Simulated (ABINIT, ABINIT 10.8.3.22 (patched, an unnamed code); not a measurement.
# GaN (F-43m): one start, several treatments of the self-energy

How much does the gap of GaN (F-43m) depend on the approximation to the self-energy?

Program: ABINIT 10.8.3.22 (patched build). Level of theory: LDA and many-body steps on it, plane waves. Results are calculated unless marked as measured.

**Experimental background.**

- Gap 3.23 eV: absorption onset (direct gap at Gamma) of unexcited film, from imaginary part of dielectric function; spectroscopic ellipsometry (steady-state reference of time-resolved measurement); 300 K; film on 3C-SiC/Si(001) (“Femtosecond pump-probe absorption edge spectroscopy of cubic GaN”, 2022, arxiv:2206.02223).

### Step 1. The starting structure

The structure is cubic, space group F-43m (No. 216). The conventional cell has a = 4.507 Å, b = 4.507 Å, c = 4.507 Å, α = 90.00°, β = 90.00°, γ = 90.00°. Ga has 4 N at 1.95 Å nearest. N has 4 Ga at 1.95 Å nearest. Farther neighbours and most contacts between anions are not listed.

The cell and positions are those that the Materials Project relaxed with its own functionals (PBE, PBE+U or r2SCAN), kept fixed. This is not the form that GaN usually takes at ambient conditions.

### Step 2. Empty states on the mesh, 4×4×4 mesh, 83 bands

This step: ABINIT 10.8.3.22 (patched build); DFT, LDA, plane waves, norm-conserving pseudopotentials.

The sums over transitions need many empty states on a uniform mesh; this step solves for them.

run.abi

```
acell 3*1.0 Angstrom
rprim 
  0.000000000000 2.253500607500 2.253500607500
  2.253500607500 0.000000000000 2.253500607500
  2.253500607500 2.253500607500 0.000000000000
ntypat 2
znucl 31 7
natom 2
typat 1 2
xred 
  0.000000000000 0.000000000000 0.000000000000
  0.750000000000 0.750000000000 0.750000000000
pp_dirpath "pseudos"
pseudos "Ga.upf, N.upf"
ecut 36
ngkpt 4 4 4
nshiftk 1
shiftk 0 0 0
kptopt 1
chksymbreak 0
iscf -2
irdden 1
istwfk *1
nband 83
nbdbuf 6
tolwfr 1e-09
nstep 60
prtvol 0
indata_prefix "in"
outdata_prefix "out"
tmpdata_prefix "tmp"
```

On the command line:

```sh
abinit run.abi > log
```

Numbers of over 12 decimals in the logs are rounded to 6 here.

Log:

```text
.Version 10.8.3.22 of ABINIT. v10.8.2 released Aug 2026.

 Symmetries : space group F-4 3 m (#216); Bravais cF (face-center cubic)
[... echo of the input left out ...]
== DATASET  1 ==================================================================
-   mpi_nproc: 1, omp_nthreads: -1 (-1 if OMP is not activated)

--- !DatasetInfo
iteration_state: {dtset: 1, }
dimensions: {natom: 2, nkpt: 8, mband: 83, nsppol: 1, nspinor: 1, nspden: 1, mpw: 1639, }
cutoff_energies: {ecut:  36.0, pawecutdg:  -1.0, }
[...]
3.77969    3.77969    3.77969    4.04998    4.04998    4.18182    4.18182    4.18182
   4.19077    4.48912    4.48912    4.48912    4.61384    4.61384    4.61384    4.75585
   4.75595    4.76690    4.82029
 prteigrs : prtvol=0 or 1, do not print more k-points.

== END DATASET(S) ==============================================================
================================================================================

 -outvars: echo values of variables after computation  --------
            nband          83
             nkpt           8
          spgroup         216
 [... the other variables as echoed above ...]

 Calculation completed.
```

Wall time 26 s (1 MPI rank of Arm Neoverse V1, shared host); peak memory 0.07 GiB.

This step gave:

* gap: 1.770 eV
* k of the valence top: 0, 0, 0
* k of the conduction bottom: 0, 0, 0
* least direct gap: 1.770 eV
* k points computed: 8
* lowest point of the top converged band, above the valence top: 107.4101 eV

On this mesh the gap is 1.770 eV.

The density comes from a self-consistent run that is not shown.

### Step 3. Screening, 4×4×4 mesh, 36 bands, screening to 141.5 eV

The RPA dielectric matrix is built and inverted for each q.

This step: RPA screening on LDA, plane waves, norm-conserving pseudopotentials.

Changes to run.abi since step 2:

```diff
@@ -20,10 +20,11 @@
 chksymbreak 0
-iscf -2
-irdden 1
 istwfk *1
-nband 83
-nbdbuf 6
-tolwfr 1e-09
-nstep 60
-prtvol 0
+occopt 1
+irdwfk 1
+optdriver 3
+nband 36
+ecuteps 5.2
+inclvkb 2
+awtr 1
+symchi 1
 indata_prefix "in"
```

On the command line:

```sh
abinit run.abi > log
```

Log:

```text
.Version 10.8.3.22 of ABINIT. v10.8.2 released Aug 2026.

 Symmetries : space group F-4 3 m (#216); Bravais cF (face-center cubic)
[... echo of the input left out ...]
== DATASET  1 ==================================================================
-   mpi_nproc: 1, omp_nthreads: -1 (-1 if OMP is not activated)

--- !DatasetInfo
iteration_state: {dtset: 1, }
dimensions: {natom: 2, nkpt: 8, mband: 36, nsppol: 1, nspinor: 1, nspden: 1, mpw: 1639, }
cutoff_energies: {ecut:  36.0, pawecutdg:  -1.0, }
electrons: {nelect:   1.80000000E+01, charge:   0.00000000E+00, occopt:   1.00000000E+00, tsmear:   1.00000000E-02, }

 SCREENING: Calculation of the susceptibility and dielectric matrices

 Based on a program developped by R.W. Godby, V. Olevano, G. Onida, and L. Reining.
 Incorporated in ABINIT by V. Olevano, G.-M. Rignanese, and M. Torrent.
.Using double precision arithmetic ; gwpc =  8

[... cell and pseudopotentials left out ...]
--------------------------------------------------------------------------------

 ==== K-mesh for the wavefunctions ====
 Number of points in the irreducible wedge :     8
[... list of points left out ...]
 Together with 24 symmetry operations and time-reversal symmetry
 yields    64 points in the full Brillouin Zone.

 ==== Q-mesh for the screening function ====
 Number of points in the irreducible wedge :     8
[... list of points left out ...]
 Together with 24 symmetry operations and time-reversal symmetry
 yields    64 points in the full Brillouin Zone.

 setmesh: FFT mesh size selected  =    24x   24x   24
          total number of points  =        13824

 vcoul_init : cutoff-mode = AUXILIARY_FUNCTION
 q-points for optical limit:   1
     1)      0.000010    0.000020    0.000030

- screening: taking advantage of time-reversal symmetry
- Maximum band index for partially occupied states nbvw = 9
- Remaining bands to be divided among processors   nbcw = 27
- Number of bands treated by each node ~27

 Number of electrons calculated from density =   18.0000; Expected =   18.0000
 average of density, n =  0.116539
 r_s =    1.2700
 omega_plasma =   32.9300 [eV]

 calculating chi0 at frequencies [eV] :
  1    0.000000E+00    0.000000E+00
  2    0.000000E+00    3.293002E+01

--------------------------------------------------------------------------------
  q-point number  1        q = ( 0.000000, 0.000000, 0.000000) [r.l.u.]
--------------------------------------------------------------------------------
[... chi0 elements left out ...]
 For q-point:  0.000010 0.000020 0.000030
  dielectric constant =   9.3277
  dielectric constant without local fields =   9.9624

  Average fulfillment of the sum rule on Im[epsilon] for q-point    1 :     37.25  [%]
[... wings left out ...]
  q-point number  2        q = ( 0.250000, 0.000000, 0.000000) [r.l.u.]
--------------------------------------------------------------------------------
[... chi0 elements left out ...]
  Average fulfillment of the sum rule on Im[epsilon] for q-point    2 :     56.22  [%]

 [... 6 further q-points ...]
```

It took 11 s on 1 MPI rank; peak memory 0.13 GiB.

This step gave:

- ε∞ with local fields, on this mesh, along the program's q direction: 9.328
- the same without local fields: 9.962
- plasma frequency: 32.93 eV
- plane waves in the screening matrix: 89

Local fields lower ε∞ by 6 %. On a Γ-centred mesh this coarse the value itself is usually too large, while a short band sum pulls it down.

### Step 4. G0W0, Godby-Needs plasmon pole

The self-energy is evaluated for the states that the input lists, and the levels follow from it, in one-shot runs by the linearised quasiparticle equation.

This step: G0W0 on LDA, plane waves, norm-conserving pseudopotentials.

Changes to run.abi since step 3:

```diff
@@ -23,8 +23,15 @@
 irdwfk 1
-optdriver 3
+optdriver 4
 nband 36
+gwcalctyp 0
+ecutsigx 36
+symsigma 1
+nkptgw 1
+kptgw 
+  0.0000000000 0.0000000000 0.0000000000
+bdgw 
+  7 13
 ecuteps 5.2
-inclvkb 2
-awtr 1
-symchi 1
+irdscr 1
+ppmodel 1
 indata_prefix "in"
```

On the command line:

```sh
abinit run.abi > log
```

Log:

```text
.Version 10.8.3.22 of ABINIT. v10.8.2 released Aug 2026.

 Symmetries : space group F-4 3 m (#216); Bravais cF (face-center cubic)
[... echo of the input left out ...]
== DATASET  1 ==================================================================
-   mpi_nproc: 1, omp_nthreads: -1 (-1 if OMP is not activated)

--- !DatasetInfo
iteration_state: {dtset: 1, }
dimensions: {natom: 2, nkpt: 8, mband: 36, nsppol: 1, nspinor: 1, nspden: 1, mpw: 1639, }
cutoff_energies: {ecut:  36.0, pawecutdg:  -1.0, }
electrons: {nelect:   1.80000000E+01, charge:   0.00000000E+00, occopt:   1.00000000E+00, tsmear:   1.00000000E-02, }

 SIGMA: Calculation of the GW corrections

 Based on a program developped by R.W. Godby, V. Olevano, G. Onida, and L. Reining.
 Incorporated in ABINIT by V. Olevano, G.-M. Rignanese, and M. Torrent.
.Using double precision arithmetic ; gwpc =  8

[... cell and pseudopotentials left out ...]
--------------------------------------------------------------------------------

 ==== K-mesh for the wavefunctions ====
 Number of points in the irreducible wedge :     8
[... list of points left out ...]
 Together with 24 symmetry operations and time-reversal symmetry
 yields    64 points in the full Brillouin Zone.

 ==== Q-mesh for screening function ====
 Number of points in the irreducible wedge :     8
[... list of points left out ...]
 Together with 24 symmetry operations and time-reversal symmetry
 yields    64 points in the full Brillouin Zone.

 vcoul_init : cutoff-mode = AUXILIARY_FUNCTION
 q-points for optical limit:   1
     1)      0.000010    0.000020    0.000030
 setmesh: FFT mesh size selected  =    36x   36x   36
          total number of points  =        46656

 Number of electrons calculated from density =   18.0000; Expected =   18.0000
 average of density, n =  0.116539
 r_s =    1.2700
 omega_plasma =   32.9300 [eV]

 === KS Band Gaps ===
  >>>> For spin  1
   Minimum direct gap =   1.7696 [eV], located at k-point      :   0.0000  0.0000  0.0000
   Fundamental gap    =   1.7696 [eV], Top of valence bands at :   0.0000  0.0000  0.0000
                                       Bottom of conduction at :   0.0000  0.0000  0.0000
 SIGMA fundamental parameters:
 PLASMON POLE MODEL  1
 number of plane-waves for SigmaX                 1639
 number of plane-waves for SigmaC and W             89
 number of plane-waves for wavefunctions          1639
 number of bands                                    36
 number of independent spin polarizations            1
 number of spinorial components                      1
 number of k-points in IBZ                           8
 number of q-points in IBZ                           8
 number of symmetry operations                      24
 number of k-points in BZ                           64
 number of q-points in BZ                           64
 number of frequencies for dSigma/dE                 9
 frequency step for dSigma/dE [eV]                0.25
 number of omega for Sigma on real axis              0
 max omega for Sigma on real axis  [eV]           0.00
 zcut for avoiding poles [eV]                     0.10

 EPSILON^-1 parameters (SCR file):
 dimension of the eps^-1 matrix on file             89
 dimension of the eps^-1 matrix used                89
 number of plane-waves for wavefunctions          1639
 number of bands                                    36
 number of q-points in IBZ                           8
 number of frequencies                               2
 number of real frequencies                          1
 number of imag frequencies                          1

 matrix elements of self-energy operator (all in [eV])

 Perturbative Calculation

--- !SelfEnergy_ee
iteration_state: {dtset: 1, }
kpoint     : [   0.000,    0.000,    0.000, ]
spin       : 1
KS_gap     :    1.770
QP_gap     :    2.246
Delta_QP_KS:    0.477
data: !SigmaeeData |
     Band     E0 <VxcDFT>   SigX SigC(E0)      Z dSigC/dE  Sig(E)    E-E0       E
        7   4.956 -18.201 -21.323   3.518   0.791  -0.265 -17.887   0.314   5.270
        8   4.956 -18.201 -21.323   3.518   0.791  -0.265 -17.887   0.314   5.270
        9   4.956 -18.201 -21.323   3.518   0.791  -0.265 -17.887   0.314   5.270
       10   6.725 -14.263  -9.748  -3.543   0.814  -0.228 -13.472   0.790   7.516
       11  15.112 -12.737  -7.225  -4.495   0.829  -0.207 -11.895   0.842  15.954
       12  15.112 -12.737  -7.225  -4.495   0.829  -0.207 -11.895   0.842  15.954
       13  15.112 -12.737  -7.225  -4.495   0.829  -0.207 -11.895   0.842  15.954

== END DATASET(S) ==============================================================
================================================================================

 -outvars: echo values of variables after computation  --------
           etotal      0.0000000000E+00
            nband          36
             nkpt           8
          spgroup         216
 [... the other variables as echoed above ...]

 Calculation completed.
```

It took 3.3 s on 1 MPI rank; peak memory 0.14 GiB.

This step gave:

- G0W0 gap on the points computed: 2.246 eV
- starting gap on the mesh: 1.770 eV
- k of the valence top: 0, 0, 0
- k of the conduction bottom: 0, 0, 0
- Z at the valence top: 0.791
- Z at the conduction bottom: 0.814
- least direct G0W0 gap on the computed points: 2.246 eV

The gap on the mesh goes from 1.77 eV to 2.25 eV, a correction of +0.48 eV.

### Step 5. G0W0, Hybertsen-Louie plasmon pole

Changes to run.abi since step 4:

```diff
@@ -35,3 +35,3 @@
 irdscr 1
-ppmodel 1
+ppmodel 2
 indata_prefix "in"
```

On the command line:

```sh
abinit run.abi > log
```

Log:

```text
.Version 10.8.3.22 of ABINIT. v10.8.2 released Aug 2026.

 Symmetries : space group F-4 3 m (#216); Bravais cF (face-center cubic)
[... echo of the input left out ...]
== DATASET  1 ==================================================================
-   mpi_nproc: 1, omp_nthreads: -1 (-1 if OMP is not activated)

--- !DatasetInfo
iteration_state: {dtset: 1, }
dimensions: {natom: 2, nkpt: 8, mband: 36, nsppol: 1, nspinor: 1, nspden: 1, mpw: 1639, }
cutoff_energies: {ecut:  36.0, pawecutdg:  -1.0, }
electrons: {nelect:   1.80000000E+01, charge:   0.00000000E+00, occopt:   1.00000000E+00, tsmear:   1.00000000E-02, }

 SIGMA: Calculation of the GW corrections

 Based on a program developped by R.W. Godby, V. Olevano, G. Onida, and L. Reining.
 Incorporated in ABINIT by V. Olevano, G.-M. Rignanese, and M. Torrent.
.Using double precision arithmetic ; gwpc =  8

[... cell and pseudopotentials left out ...]
--------------------------------------------------------------------------------

 ==== K-mesh for the wavefunctions ====
 Number of points in the irreducible wedge :     8
[... list of points left out ...]
 Together with 24 symmetry operations and time-reversal symmetry
 yields    64 points in the full Brillouin Zone.

 ==== Q-mesh for screening function ====
 Number of points in the irreducible wedge :     8
[... list of points left out ...]
 Together with 24 symmetry operations and time-reversal symmetry
 yields    64 points in the full Brillouin Zone.

 vcoul_init : cutoff-mode = AUXILIARY_FUNCTION
 q-points for optical limit:   1
     1)      0.000010    0.000020    0.000030
 setmesh: FFT mesh size selected  =    36x   36x   36
          total number of points  =        46656

 Number of electrons calculated from density =   18.0000; Expected =   18.0000
[...]
number of q-points in BZ                           64
 number of frequencies for dSigma/dE                 9
 frequency step for dSigma/dE [eV]                0.25
 number of omega for Sigma on real axis              0
 max omega for Sigma on real axis  [eV]           0.00
 zcut for avoiding poles [eV]                     0.10

 EPSILON^-1 parameters (SCR file):
 dimension of the eps^-1 matrix on file             89
 dimension of the eps^-1 matrix used                89
 number of plane-waves for wavefunctions          1639
 number of bands                                    36
 number of q-points in IBZ                           8
 number of frequencies                               2
 number of real frequencies                          1
 number of imag frequencies                          1

 matrix elements of self-energy operator (all in [eV])

 Perturbative Calculation

--- !SelfEnergy_ee
iteration_state: {dtset: 1, }
kpoint     : [   0.000,    0.000,    0.000, ]
spin       : 1
KS_gap     :    1.770
QP_gap     :    2.324
Delta_QP_KS:    0.554
data: !SigmaeeData |
     Band     E0 <VxcDFT>   SigX SigC(E0)      Z dSigC/dE  Sig(E)    E-E0       E
        7   4.956 -18.201 -21.323   3.190   0.861  -0.161 -18.142   0.059   5.015
        8   4.956 -18.201 -21.323   3.190   0.861  -0.161 -18.142   0.059   5.015
        9   4.956 -18.201 -21.323   3.190   0.861  -0.161 -18.142   0.059   5.015
       10   6.725 -14.263  -9.748  -3.809   0.869  -0.150 -13.650   0.613   7.338
       11  15.112 -12.737  -7.225  -4.620   0.875  -0.143 -11.958   0.780  15.891
       12  15.112 -12.737  -7.225  -4.620   0.875  -0.143 -11.958   0.780  15.891
       13  15.112 -12.737  -7.225  -4.620   0.875  -0.143 -11.958   0.780  15.891

== END DATASET(S) ==============================================================
================================================================================

 -outvars: echo values of variables after computation  --------
           etotal      0.0000000000E+00
            nband          36
             nkpt           8
          spgroup         216
 [... the other variables as echoed above ...]

 Calculation completed.
```

Elapsed: 3.5 s, on 1 MPI rank; peak memory 0.14 GiB.

This step gave:

```
G0W0 gap on the points computed              : 2.323 eV
starting gap on the mesh                     : 1.770 eV
k of the valence top                         : 0, 0, 0
k of the conduction bottom                   : 0, 0, 0
Z at the valence top                         : 0.861
Z at the conduction bottom                   : 0.869
least direct G0W0 gap on the computed points : 2.323 eV
```

Against G0W0 in ABINIT (4×4×4 mesh, 36 bands, screening to 141.5 eV, Godby-Needs plasmon pole), the gap moves by +0.077 eV.

### Step 6. G0W0, von der Linden-Horsch plasmon pole

Changes to run.abi since step 5:

```diff
@@ -35,3 +35,3 @@
 irdscr 1
-ppmodel 2
+ppmodel 3
 indata_prefix "in"
```

On the command line:

```sh
abinit run.abi > log
```

Log:

```text
.Version 10.8.3.22 of ABINIT. v10.8.2 released Aug 2026.

 Symmetries : space group F-4 3 m (#216); Bravais cF (face-center cubic)
[... echo of the input left out ...]
== DATASET  1 ==================================================================
-   mpi_nproc: 1, omp_nthreads: -1 (-1 if OMP is not activated)

--- !DatasetInfo
iteration_state: {dtset: 1, }
dimensions: {natom: 2, nkpt: 8, mband: 36, nsppol: 1, nspinor: 1, nspden: 1, mpw: 1639, }
cutoff_energies: {ecut:  36.0, pawecutdg:  -1.0, }
[...]
11  15.112 -12.737  -7.225  -4.656   0.885  -0.130 -11.980   0.757  15.869
       12  15.112 -12.737  -7.225  -4.656   0.885  -0.130 -11.980   0.757  15.869
       13  15.112 -12.737  -7.225  -4.656   0.885  -0.130 -11.980   0.757  15.869

== END DATASET(S) ==============================================================
================================================================================

 -outvars: echo values of variables after computation  --------
           etotal      0.0000000000E+00
            nband          36
             nkpt           8
          spgroup         216
 [... the other variables as echoed above ...]

 Calculation completed.
```

The job ended after 2.8 s (1 MPI rank; peak memory 0.14 GiB).

Numbers from this step:

* G0W0 gap on the points computed: 2.185 eV
* starting gap on the mesh: 1.770 eV
* k of the valence top: 0, 0, 0
* k of the conduction bottom: 0, 0, 0
* least direct G0W0 gap on the computed points: 2.185 eV

Against G0W0 in ABINIT (4×4×4 mesh, 36 bands, screening to 141.5 eV, Godby-Needs plasmon pole), the gap moves by −0.061 eV.

### Step 7. One-shot COHSEX

This step: one-shot COHSEX on LDA, plane waves, norm-conserving pseudopotentials.

Changes to run.abi since step 6:

```diff
@@ -25,3 +25,3 @@
 nband 36
-gwcalctyp 0
+gwcalctyp 7
 ecutsigx 36
@@ -35,3 +35,2 @@
 irdscr 1
-ppmodel 3
 indata_prefix "in"
```

On the command line:

```sh
abinit run.abi > log
```

Log:

```text
.Version 10.8.3.22 of ABINIT. v10.8.2 released Aug 2026.

 Symmetries : space group F-4 3 m (#216); Bravais cF (face-center cubic)
[... echo of the input left out ...]
== DATASET  1 ==================================================================
-   mpi_nproc: 1, omp_nthreads: -1 (-1 if OMP is not activated)

--- !DatasetInfo
iteration_state: {dtset: 1, }
dimensions: {natom: 2, nkpt: 8, mband: 36, nsppol: 1, nspinor: 1, nspden: 1, mpw: 1639, }
cutoff_energies: {ecut:  36.0, pawecutdg:  -1.0, }
[...]
11  15.112 -12.737  -7.225  -5.956   1.000   0.000 -13.182  -0.445  14.667
       12  15.112 -12.737  -7.225  -5.956   1.000   0.000 -13.182  -0.445  14.667
       13  15.112 -12.737  -7.225  -5.956   1.000   0.000 -13.182  -0.445  14.667

== END DATASET(S) ==============================================================
================================================================================

 -outvars: echo values of variables after computation  --------
           etotal      0.0000000000E+00
            nband          36
             nkpt           8
          spgroup         216
 [... the other variables as echoed above ...]

 Calculation completed.
```

Elapsed: 2.4 s, on 1 MPI rank; peak memory 0.14 GiB.

Numbers from this step:

```yaml
quasiparticle_gap_on_the_points_computed: 3.331 eV
starting_gap_on_the_mesh: 1.770 eV
k_of_the_valence_top: 0, 0, 0
k_of_the_conduction_bottom: 0, 0, 0
least_direct_quasiparticle_gap_on_the_computed_points: 3.331 eV
```

Against G0W0 in ABINIT (4×4×4 mesh, 36 bands, screening to 141.5 eV, Godby-Needs plasmon pole), the gap moves by +1.085 eV.

[end of part 1 of 2]

[Paths, hosts, dates, memory and timing lines, banners, echoed tables and standing remarks are left out of the program output.]

[Logs are printed without paths, hosts, clocks, repeated set-up lines and the standing remarks that a program may print on its own settings, such as how far it seeks lower states.]

[Runs of the session that timed out or met a known fault of the program may be left out.]

[Hosts, paths, dates, database ids (printed as entryN), source tags and the programs' standing remarks are cut or masked in the printed files.]

[G0W0 gaps are taken among the corrected bands and points alone; a level outside them can change the order at an edge.]

[Where the unnamed code stands beside ABINIT at settings called matched, ABINIT's density can come from a denser mesh and the files from another edition; pairs whose starting gaps differed by over 0.03 eV were left out, so agreement reads better than it is.]
